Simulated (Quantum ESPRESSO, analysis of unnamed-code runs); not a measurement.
# Vibrations at H_i in TaAlO4 (C2/m) from displaced atoms (Quantum ESPRESSO)

Aim: the highest vibrational modes at H_i in TaAlO4 (C2/m), charge +1, from forces under small displacements. Model: a cell of 48 host atoms with 1 H put in.

Method: Quantum ESPRESSO plane-wave DFT, LDA-PW92, JTH 2.0 LDA potentials; relaxation and finite-displacement force constants of a defect supercell, in Quantum ESPRESSO 7.5.

## (1) Starting point

The cell holds 49 atoms: 8 Ta, 8 Al, 32 O and 1 H. Cell: a = 7.401 Å, b = 11.764 Å, c = 12.584 Å, α = 35.2°, β = 95.8°, γ = 78.5°. It derives from TaAlO4. Nearest the centre at fractional (0.326, 0.888, 0.174): H49 at 0.03 Å, O17 at 0.98 Å, Ta2 at 1.94 Å, Ta3 at 1.96 Å, O30 at 2.31 Å, O31 at 2.33 Å, O39 at 2.68 Å, O38 at 2.70 Å. The cell carries charge +1.

The host's cell was relaxed beforehand at this level; the supercell's shortest repeat is 7.4 Å, and it is sampled at the zone centre.

## (2) Relaxation

Harmonic modes want a structure without forces; the start is slightly displaced and has no symmetry.

Contents of pw.in:

```
&CONTROL
  calculation = 'relax'
  prefix = 'pwscf'
  outdir = './tmp'
  pseudo_dir = './pseudo'
  tprnfor = .true.
  disk_io = 'low'
  nstep = 90
  forc_conv_thr = 0.00047
  etot_conv_thr = 0.0001
/
&SYSTEM
  ibrav = 0
  nat = 49
  ntyp = 4
  ecutwfc = 40
  ecutrho = 240
  nbnd = 168
  occupations = 'smearing'
  smearing = 'fd'
  degauss = 0.00073499
  tot_charge = 1
  nosym = .true.
/
&ELECTRONS
  conv_thr = 5d-08
  electron_maxstep = 100
  mixing_beta = 0.5
/
&IONS
  ion_dynamics = 'bfgs'
/
ATOMIC_SPECIES
Ta   180.9479 Ta.LDA_PW-JTH.UPF
Al    26.9815 Al.LDA_PW-JTH.UPF
O     15.9990 O.LDA_PW-JTH.UPF
H      1.0080 H.LDA_PW-JTH.UPF
CELL_PARAMETERS angstrom
  -1.9460938049    3.7402084010    6.0832141239
  10.0687904665    0.0000000000    6.0839235987
  12.0148842714    3.7402084010    0.0007094748
ATOMIC_POSITIONS angstrom
Ta     6.8296744886    1.8745853836    1.4057401968
Ta    12.8237392944    3.7333883393    1.3953323037
Ta    10.8919065212    3.7603116297    7.4860380282
Ta    16.8891393793    5.6176602323    7.4991291685
Ta     3.2407156440    1.8561471799    4.6736325568
Ta     9.2570061139    3.7200451828    4.6675618351
Ta     7.2719644200    3.7208653349   10.7300141699
Ta    13.3043985298    5.5913009043   10.7620638983
Al     6.8259497224    1.8673002364    4.9578194908
Al    12.8229601984    3.7394808869    4.9976252587
Al     0.7932042839    3.7330421019    4.9805383629
Al     6.8114658975    5.6262260809    4.9834578663
Al    13.3134946514    1.8833700485    7.1635223045
Al    19.3197490834    3.7418653632    7.1735877750
Al     7.2881645038    3.7413505045    7.1923039249
Al    13.2907753068    5.6232033419    7.1740666214
O     11.3728629510    1.9001104487    7.3227617742
O     17.3719378091    3.7413261445    7.3203329596
O      5.3722111393    3.7504520550    7.3099753813
O     11.3924937203    5.6318904404    7.3011929447
O      8.7581430053    1.8631545869    4.8584283452
O     14.7447301439    3.7315188771    4.8539311168
O      2.7611352485    3.7573867312    4.8363116647
O      8.7431762907    5.6200161529    4.8266330223
O      5.0123424816    1.8686448966    5.2909984381
O     11.0370732239    3.7353001997    5.2669693124
O      9.0768854294    3.7630613420   11.3492917006
O     15.0835252903    5.6156014376   11.3542552555
O      5.0465411735    1.8533931934    0.8116075633
O     11.0502888543    3.7577003177    0.8219314503
O      9.1104866135    3.7502341164    6.8902512034
O     15.1340727988    5.6102316082    6.9044547194
O      3.3701137471    1.8753044013    2.8537205527
O      9.3663893473    3.7356412479    2.8658994378
O      7.4532862685    3.7738797504    8.9501366281
O     13.4489084585    5.6133936608    8.9703624126
O      6.6766672298    1.8670152456    3.2154169286
O     12.6945540710    3.7247032636    3.2040470019
O     10.7411909543    3.7243911317    9.2923464321
O     16.7352344401    5.6248936022    9.2916947717
O     13.1952249312    1.8612387752    5.2160232467
O     19.1713612753    3.7232372890    5.2235997284
O      7.1545146926    3.7529075289    5.1912562095
O     13.2052364115    5.5976301461    5.2294872603
O      6.9456598672    1.8470516764    6.9687820347
O     12.9727633422    3.7392213275    6.9462907968
O      0.9338554589    3.7255811162    6.9661688675
O      6.9355522201    5.6095447454    6.9381453574
H     10.3845736471    1.8509383232    7.4076120857
K_POINTS gamma
```

Launch:

```sh
$ OMP_NUM_THREADS=1 mpirun -n 4 pw.x -in pw.in > pw.out
```

The log of the run:

```text
[shortened: banners, details of potentials and solvers, and blank lines are left out]
     file Ta.LDA_PW-JTH.UPF: wavefunction(s)  5S 6S 5P 6P 5D 0D renormalized
     file Al.LDA_PW-JTH.UPF: wavefunction(s)  3S 0S 3P 0P renormalized
     file O.LDA_PW-JTH.UPF: wavefunction(s)  0S 2P 0P renormalized
     file H.LDA_PW-JTH.UPF: wavefunction(s)  1S 0S 0P renormalized
     gamma-point specific algorithms are used
     one sub-group per band group will be used
     scalapack distributed-memory algorithm (size of sub-group:  2*  2 procs)
     bravais-lattice index     =            0
     lattice parameter (alat)  =      13.9868  a.u.
     unit-cell volume          =    3689.6341 (a.u.)^3
     number of atoms/cell      =           49
     number of atomic types    =            4
     number of electrons       =       320.00
     number of Kohn-Sham states=          168
     kinetic-energy cutoff     =      40.0000  Ry
     charge density cutoff     =     240.0000  Ry
     scf convergence threshold =      5.0E-08
     mixing beta               =       0.5000
     number of iterations used =            8  plain     mixing
     energy convergence thresh.=      1.0E-04
     force convergence thresh. =      4.7E-04
     Exchange-correlation= SLA PW NOGX NOGC
                           (   1   4   0   0   0   0   0)
     nstep                     =           90
     crystal axes: (cart. coord. in units of alat)
               a(1) = (  -0.262933   0.505332   0.821891 )
               a(2) = (   1.360375   0.000000   0.821987 )
               a(3) = (   1.623308   0.505332   0.000096 )
     PseudoPot. # 1 for Ta read from file:
     Ta.LDA_PW-JTH.UPF
     Pseudo is Projector augmented-wave + core cor, Zval = 13.0
     Shape of augmentation charge: SINC**2
     PseudoPot. # 2 for Al read from file:
     Al.LDA_PW-JTH.UPF
     Pseudo is Projector augmented-wave + core cor, Zval =  3.0
     Shape of augmentation charge: SINC**2
     PseudoPot. # 3 for O  read from file:
     O.LDA_PW-JTH.UPF
     Pseudo is Projector augmented-wave + core cor, Zval =  6.0
     Shape of augmentation charge: SINC**2
     PseudoPot. # 4 for H  read from file:
     H.LDA_PW-JTH.UPF
     Pseudo is Projector augmented-wave + core cor, Zval =  1.0
     Shape of augmentation charge: SINC**2
     atomic species   valence    mass     pseudopotential
     Ta               13.00   180.94790     Ta( 1.00)
     Al                3.00    26.98150     Al( 1.00)
     O                 6.00    15.99900     O ( 1.00)
     H                 1.00     1.00800     H ( 1.00)
     No symmetry found
     site n.     atom                  positions (alat units)
         1        Ta     tau(   1) = (   0.9227442   0.2532716   0.1899269  )
         2        Ta     tau(   2) = (   1.7325908   0.5044109   0.1885207  )
         3        Ta     tau(   3) = (   1.4715846   0.5080485   1.0114242  )
         4        Ta     tau(   4) = (   2.2818592   0.7589913   1.0131929  )
[...]
number of k points=     1  Fermi-Dirac smearing, width (Ry)=  0.0007
                       cart. coord. in units 2pi/alat
        k(    1) = (   0.0000000   0.0000000   0.0000000), wk =   2.0000000
     Dense  grid:   115853 G-vectors     FFT dimensions: (  72, 120, 120)
     Smooth grid:    63038 G-vectors     FFT dimensions: (  60,  90,  96)
     Check: negative core charge=   -0.000002
     starting charge     320.9781, renormalised to     320.0000
     Checking if some PAW data can be deallocated...
     Self-consistent Calculation
     iteration #  1     ecut=    40.00 Ry     beta= 0.50
     total energy              =   -7276.19628055 Ry
     estimated scf accuracy    <      16.96758525 Ry
     iteration #  2     ecut=    40.00 Ry     beta= 0.50
     total energy              =   -7280.46964212 Ry
     estimated scf accuracy    <       9.86354499 Ry
     iteration #  3     ecut=    40.00 Ry     beta= 0.50
     total energy              =   -7282.17293325 Ry
     estimated scf accuracy    <       0.40780926 Ry
[...]
[... 373 further cycles ...]
[...]
estimated scf accuracy    <          8.4E-09 Ry
     iteration #  6     ecut=    40.00 Ry     beta= 0.50
     total energy              =   -7282.37790526 Ry
     estimated scf accuracy    <          8.0E-10 Ry
     iteration #  7     ecut=    40.00 Ry     beta= 0.50
     total energy              =   -7282.37790526 Ry
     estimated scf accuracy    <          5.5E-10 Ry
     iteration #  8     ecut=    40.00 Ry     beta= 0.50
     End of self-consistent calculation
          k = 0.0000 0.0000 0.0000 (  7886 PWs)   bands (ev):
   -60.3721 -60.3698 -60.0954 -60.0536 -60.0489 -60.0469 -59.9737 -59.9630
   -27.2801 -27.1118 -27.1049 -27.0885 -26.9995 -26.9849 -26.8509 -26.8486
   -26.8484 -26.8288 -26.7577 -26.7411 -26.7345 -26.7265 -26.6943 -26.6794
   -26.6773 -26.6767 -26.6660 -26.6275 -26.6207 -26.6091 -26.5897 -26.5870
[...]
the Fermi energy is     7.3469 ev
!    total energy              =   -7282.37790526 Ry
     total all-electron energy =     -7282.377905 Ry
     estimated scf accuracy    <          1.1E-10 Ry
     smearing contrib. (-TS)   =       0.00000000 Ry
     internal energy E=F+TS    =   -7282.37790526 Ry
     The total energy is F=E-TS. E is the sum of the following terms:
     one-electron contribution =    -820.80717537 Ry
     hartree contribution      =     606.30237925 Ry
     xc contribution           =    -457.39056540 Ry
     ewald contribution        =   -1357.25378676 Ry
     one-center paw contrib.   =   -5253.22875697 Ry
     convergence has been achieved in   8 iterations
     Forces acting on atoms (cartesian axes, Ry/au):
     atom    1 type  1   force =    -0.00012767   -0.00004170    0.00053301
     atom    2 type  1   force =     0.00027242    0.00005329   -0.00005430
     atom    3 type  1   force =     0.00002535    0.00012116    0.00014148
     atom    4 type  1   force =     0.00005653    0.00001312    0.00000402
[...]
Total force =     0.001896     Total SCF correction =     0.000029
     Energy error            =      8.8E-06 Ry
     Gradient error          =      5.3E-04 Ry/Bohr
     number of scf cycles    =  47
     number of bfgs steps    =  46
     energy             old  =   -7282.3778964397 Ry
     energy             new  =   -7282.3779052606 Ry
     CASE: energy            _new < energy            _old
     new trust radius        =       0.0025460972 bohr
     new conv_thr            =       0.0000000005 Ry
ATOMIC_POSITIONS (angstrom)
Ta               6.8282881477        1.8707373001        1.4371963419
Ta              12.7825678166        3.6805446381        1.4632567577
Ta              10.8365623369        3.8004542921        7.5464825926
Ta              16.8842571954        5.6109031881        7.5187372639
[...]
Check: negative core charge=   -0.000002
     Self-consistent Calculation
     iteration #  1     ecut=    40.00 Ry     beta= 0.50
     total energy              =   -7282.37790947 Ry
     estimated scf accuracy    <       0.00000372 Ry
     iteration #  2     ecut=    40.00 Ry     beta= 0.50
     total energy              =   -7282.37790977 Ry
     estimated scf accuracy    <       0.00000042 Ry
     iteration #  3     ecut=    40.00 Ry     beta= 0.50
     total energy              =   -7282.37790984 Ry
     estimated scf accuracy    <       0.00000009 Ry
     iteration #  4     ecut=    40.00 Ry     beta= 0.50
     total energy              =   -7282.37790986 Ry
     estimated scf accuracy    <          6.5E-09 Ry
     iteration #  5     ecut=    40.00 Ry     beta= 0.50
     total energy              =   -7282.37790986 Ry
     estimated scf accuracy    <          1.9E-09 Ry
     iteration #  6     ecut=    40.00 Ry     beta= 0.50
     End of self-consistent calculation
          k = 0.0000 0.0000 0.0000 (  7886 PWs)   bands (ev):
   -60.3718 -60.3695 -60.0954 -60.0536 -60.0486 -60.0466 -59.9729 -59.9625
   -27.2799 -27.1114 -27.1045 -27.0883 -26.9992 -26.9846 -26.8510 -26.8487
   -26.8481 -26.8284 -26.7569 -26.7410 -26.7344 -26.7268 -26.6943 -26.6792
   -26.6769 -26.6768 -26.6658 -26.6274 -26.6206 -26.6085 -26.5893 -26.5862
[...]
the Fermi energy is     7.3472 ev
!    total energy              =   -7282.37790986 Ry
     total all-electron energy =     -7282.377910 Ry
     estimated scf accuracy    <          2.0E-10 Ry
     smearing contrib. (-TS)   =       0.00000000 Ry
     internal energy E=F+TS    =   -7282.37790986 Ry
     The total energy is F=E-TS. E is the sum of the following terms:
     one-electron contribution =    -820.84389870 Ry
     hartree contribution      =     606.32193530 Ry
     xc contribution           =    -457.39062299 Ry
     ewald contribution        =   -1357.23656160 Ry
     one-center paw contrib.   =   -5253.22876186 Ry
     convergence has been achieved in   6 iterations
     Forces acting on atoms (cartesian axes, Ry/au):
     atom    1 type  1   force =     0.00002480   -0.00002080   -0.00003460
     atom    2 type  1   force =     0.00002516    0.00006911    0.00011559
     atom    3 type  1   force =    -0.00000048    0.00001403    0.00007525
     atom    4 type  1   force =     0.00014486   -0.00000223   -0.00011918
[...]
Total force =     0.001484     Total SCF correction =     0.000038
     Energy error            =      4.6E-06 Ry
     Gradient error          =      4.0E-04 Ry/Bohr
     bfgs converged in  48 scf cycles and  47 bfgs steps
     (criteria: energy <  1.0E-04 Ry, force <  4.7E-04 Ry/Bohr)
     End of BFGS Geometry Optimization
     Final energy             =   -7282.3779098571 Ry
Begin final coordinates
ATOMIC_POSITIONS (angstrom)
Ta               6.8282881477        1.8707373001        1.4371963419
Ta              12.7825678166        3.6805446381        1.4632567577
Ta              10.8365623369        3.8004542921        7.5464825926
Ta              16.8842571954        5.6109031881        7.5187372639
[...]
End final coordinates
   JOB DONE.
```

Run time: 14 min. Hardware: 4 MPI ranks of Arm Neoverse V1, shared host; peak memory 0.86 GiB; 58 min of CPU time.

Step by step (22 of 48):

| step | energy less that of the first step (eV) |
| --- | --- |
| 0 | 0.0000 |
| 2 | -1.1058 |
| 4 | -1.3632 |
| 7 | -1.6415 |
| 9 | -1.7334 |
| 11 | -1.8066 |
| 13 | -1.8642 |
| 16 | -2.0107 |
| 18 | -2.1246 |
| 20 | -2.2002 |
| 22 | -2.2401 |
| 25 | -2.3093 |
| 27 | -2.3706 |
| 29 | -2.4442 |
| 31 | -2.5163 |
| 34 | -2.5657 |
| 36 | -2.5776 |
| 38 | -2.5830 |
| 40 | -2.5852 |
| 43 | -2.5870 |
| 45 | -2.5875 |
| 47 | -2.5877 |

The atoms that moved most (Å):

| atom | dx | dy | dz | length |
| --- | --- | --- | --- | --- |
| H49 | 0.794 | 0.019 | -1.320 | 1.541 |
| O17 | -0.143 | -0.030 | -0.223 | 0.267 |
| O33 | -0.118 | -0.005 | 0.048 | 0.127 |
| O38 | -0.018 | 0.102 | 0.040 | 0.111 |
| O46 | -0.071 | -0.013 | 0.064 | 0.096 |
| Ta2 | -0.041 | -0.053 | 0.068 | 0.095 |
| Ta3 | -0.055 | 0.040 | 0.060 | 0.091 |
| O44 | -0.052 | 0.013 | 0.064 | 0.083 |

From the first step to the last the energy fell by 2.588 eV, and the largest move was 1.54 Å (H49).

## (3) Displaced atoms

Forces at +u and −u give one row of force constants by a central difference; the threshold is tighter, since small differences of forces are read.

4 atoms, the light atom and those nearest to it (O17, O26, O27 and H49) are moved by ±0.015 Å along x, y and z, one at a time: 24 runs. The first:

Contents of pw.in:

```
&CONTROL
  calculation = 'scf'
  prefix = 'pwscf'
  outdir = './tmp'
  pseudo_dir = './pseudo'
  tprnfor = .true.
  disk_io = 'low'
/
&SYSTEM
  ibrav = 0
  nat = 49
  ntyp = 4
  ecutwfc = 40
  ecutrho = 240
  nbnd = 168
  occupations = 'smearing'
  smearing = 'fd'
  degauss = 0.00073499
  tot_charge = 1
  nosym = .true.
/
&ELECTRONS
  conv_thr = 1d-09
  electron_maxstep = 100
  mixing_beta = 0.5
  startingpot = 'file'
  startingwfc = 'file'
/
ATOMIC_SPECIES
Ta   180.9479 Ta.LDA_PW-JTH.UPF
Al    26.9815 Al.LDA_PW-JTH.UPF
O     15.9990 O.LDA_PW-JTH.UPF
H      1.0080 H.LDA_PW-JTH.UPF
CELL_PARAMETERS angstrom
  -1.9460938049    3.7402084010    6.0832141239
  10.0687904665    0.0000000000    6.0839235987
  12.0148842714    3.7402084010    0.0007094748
ATOMIC_POSITIONS angstrom
Ta     6.8282881478    1.8707373001    1.4371963419
Ta    12.7825678166    3.6805446382    1.4632567577
Ta    10.8365623369    3.8004542922    7.5464825926
[... 13 atom lines left out ...]
O     11.2452226798    1.8703814874    7.0993514922
[... 12 atom lines left out ...]
O     11.0329617836    3.7051729448    0.8481270269
O      9.0869307773    3.7755440873    6.9313077632
[... 17 atom lines left out ...]
H     11.1784680554    1.8702206310    6.0873356977
K_POINTS gamma
```

The log of the run:

```text
[shortened: banners, details of potentials and solvers, and blank lines are left out]
[banner, memory and clock lines left out]
     file Ta.LDA_PW-JTH.UPF: wavefunction(s)  5S 6S 5P 6P 5D 0D renormalized
     file Al.LDA_PW-JTH.UPF: wavefunction(s)  3S 0S 3P 0P renormalized
     file O.LDA_PW-JTH.UPF: wavefunction(s)  0S 2P 0P renormalized
     file H.LDA_PW-JTH.UPF: wavefunction(s)  1S 0S 0P renormalized
     gamma-point specific algorithms are used
     one sub-group per band group will be used
     bravais-lattice index     =            0
     lattice parameter (alat)  =      13.9868  a.u.
     unit-cell volume          =    3689.6341 (a.u.)^3
     number of atoms/cell      =           49
     number of atomic types    =            4
     number of electrons       =       320.00
     number of Kohn-Sham states=          168
     kinetic-energy cutoff     =      40.0000  Ry
     charge density cutoff     =     240.0000  Ry
     scf convergence threshold =      1.0E-09
[...]
./tmp/pwscf.save/charge-density
     Checking if some PAW data can be deallocated...
     Self-consistent Calculation
     iteration #  1     ecut=    40.00 Ry     beta= 0.50
     total energy              =   -7282.37390759 Ry
     estimated scf accuracy    <       0.02458804 Ry
     iteration #  2     ecut=    40.00 Ry     beta= 0.50
[...]
total energy              =   -7282.37782767 Ry
     estimated scf accuracy    <          1.7E-09 Ry
     iteration # 12     ecut=    40.00 Ry     beta= 0.50
[...]
k = 0.0000 0.0000 0.0000 (  7886 PWs)   bands (ev):
   -60.3768 -60.3745 -60.0909 -60.0523 -60.0503 -60.0492 -59.9719 -59.9614
[...]
the Fermi energy is     7.3459 ev
!    total energy              =   -7282.37782767 Ry
[...]
estimated scf accuracy    <          6.1E-11 Ry
[...]
convergence has been achieved in  12 iterations
     Forces acting on atoms (cartesian axes, Ry/au):
     atom    1 type  1   force =    -0.00026901   -0.00002055   -0.00017600
[...]
Total force =     0.007671     Total SCF correction =     0.000032
```

It took 25 s on 4 MPI ranks; peak memory 0.56 GiB; 1.7 min of CPU time.

Force on H49 when it is itself moved (eV/Å):

```csv
move,Fx,Fy,Fz
−x,0.0375,0.0001,0.0288
+x,-0.0378,0.0001,-0.0288
−y,-0.0007,0.0397,-0.0012
+y,-0.0007,-0.0395,-0.0012
−z,0.0265,0.0001,0.4693
+z,-0.0313,0.0001,-0.5339
```

The 24 runs took 8.7 min together.

## (4) The modes

The force constants among the moved atoms are symmetrised, corrected on the diagonal by the sum over all atoms, weighted by the masses and diagonalised.

Frequencies (cm⁻¹): 253, 272, 337, 407, 443, 480, 688, 766, 786, 850, 916, 3091.

The highest, neighbours within 1.3 cm⁻¹ together:

```csv
mode (cm⁻¹),modes,mostly on,share
3091,1,H49,0.95
916,1,H49,0.66
850,1,H49,0.58
786,1,2 O atoms,0.62
766,1,3 O atoms,0.96
688,1,O17,0.69
480,1,3 O atoms,0.98
443,1,2 O atoms,0.98
```

With one mass changed (modes that lie mostly on that atom and can be followed):

```csv
atom,new mass (u),mode (cm⁻¹),with the new mass (cm⁻¹),old over new
H49,2.014,3091,2245,1.377
```

## (5) Outcome

```
atoms displaced      : 4
highest modes        : 3091, 916, 850, 786 cm⁻¹
highest mode lies on : H49, share 0.95
```

The highest mode lies at 3091 cm⁻¹, with a share of 0.95 on H49. In the relaxed cell the nearest neighbours of H49 are O17 at 1.01 Å, O27 at 1.97 Å and O26 at 1.97 Å. A mass of 2.01 u on H49 moves the 3091 cm⁻¹ mode to 2245 cm⁻¹, a ratio of 1.377 against 1.414 for the atom alone on a fixed wall. The host's spectrum isn't part of this session; modes inside it are discrete here only because the other atoms are held. The runs told in this session's steps took 23 min of wall time together, on 4 MPI ranks. Limits: harmonic modes at zero temperature, one cell at the zone centre, and LDA-PW92's own bond lengths, which move frequencies by a few per cent; hydrogen in a bridge or a short hydrogen bond is strongly anharmonic, and modes on the outer displaced atoms depend on the cut.

[Logs are printed without paths, hosts, clocks, repeated set-up lines and the standing remarks that a program may print on its own settings, such as how far it seeks lower states.]

[Hosts, paths, dates, database ids (printed as entryN), source tags and the programs' standing remarks are cut or masked in the printed files.]
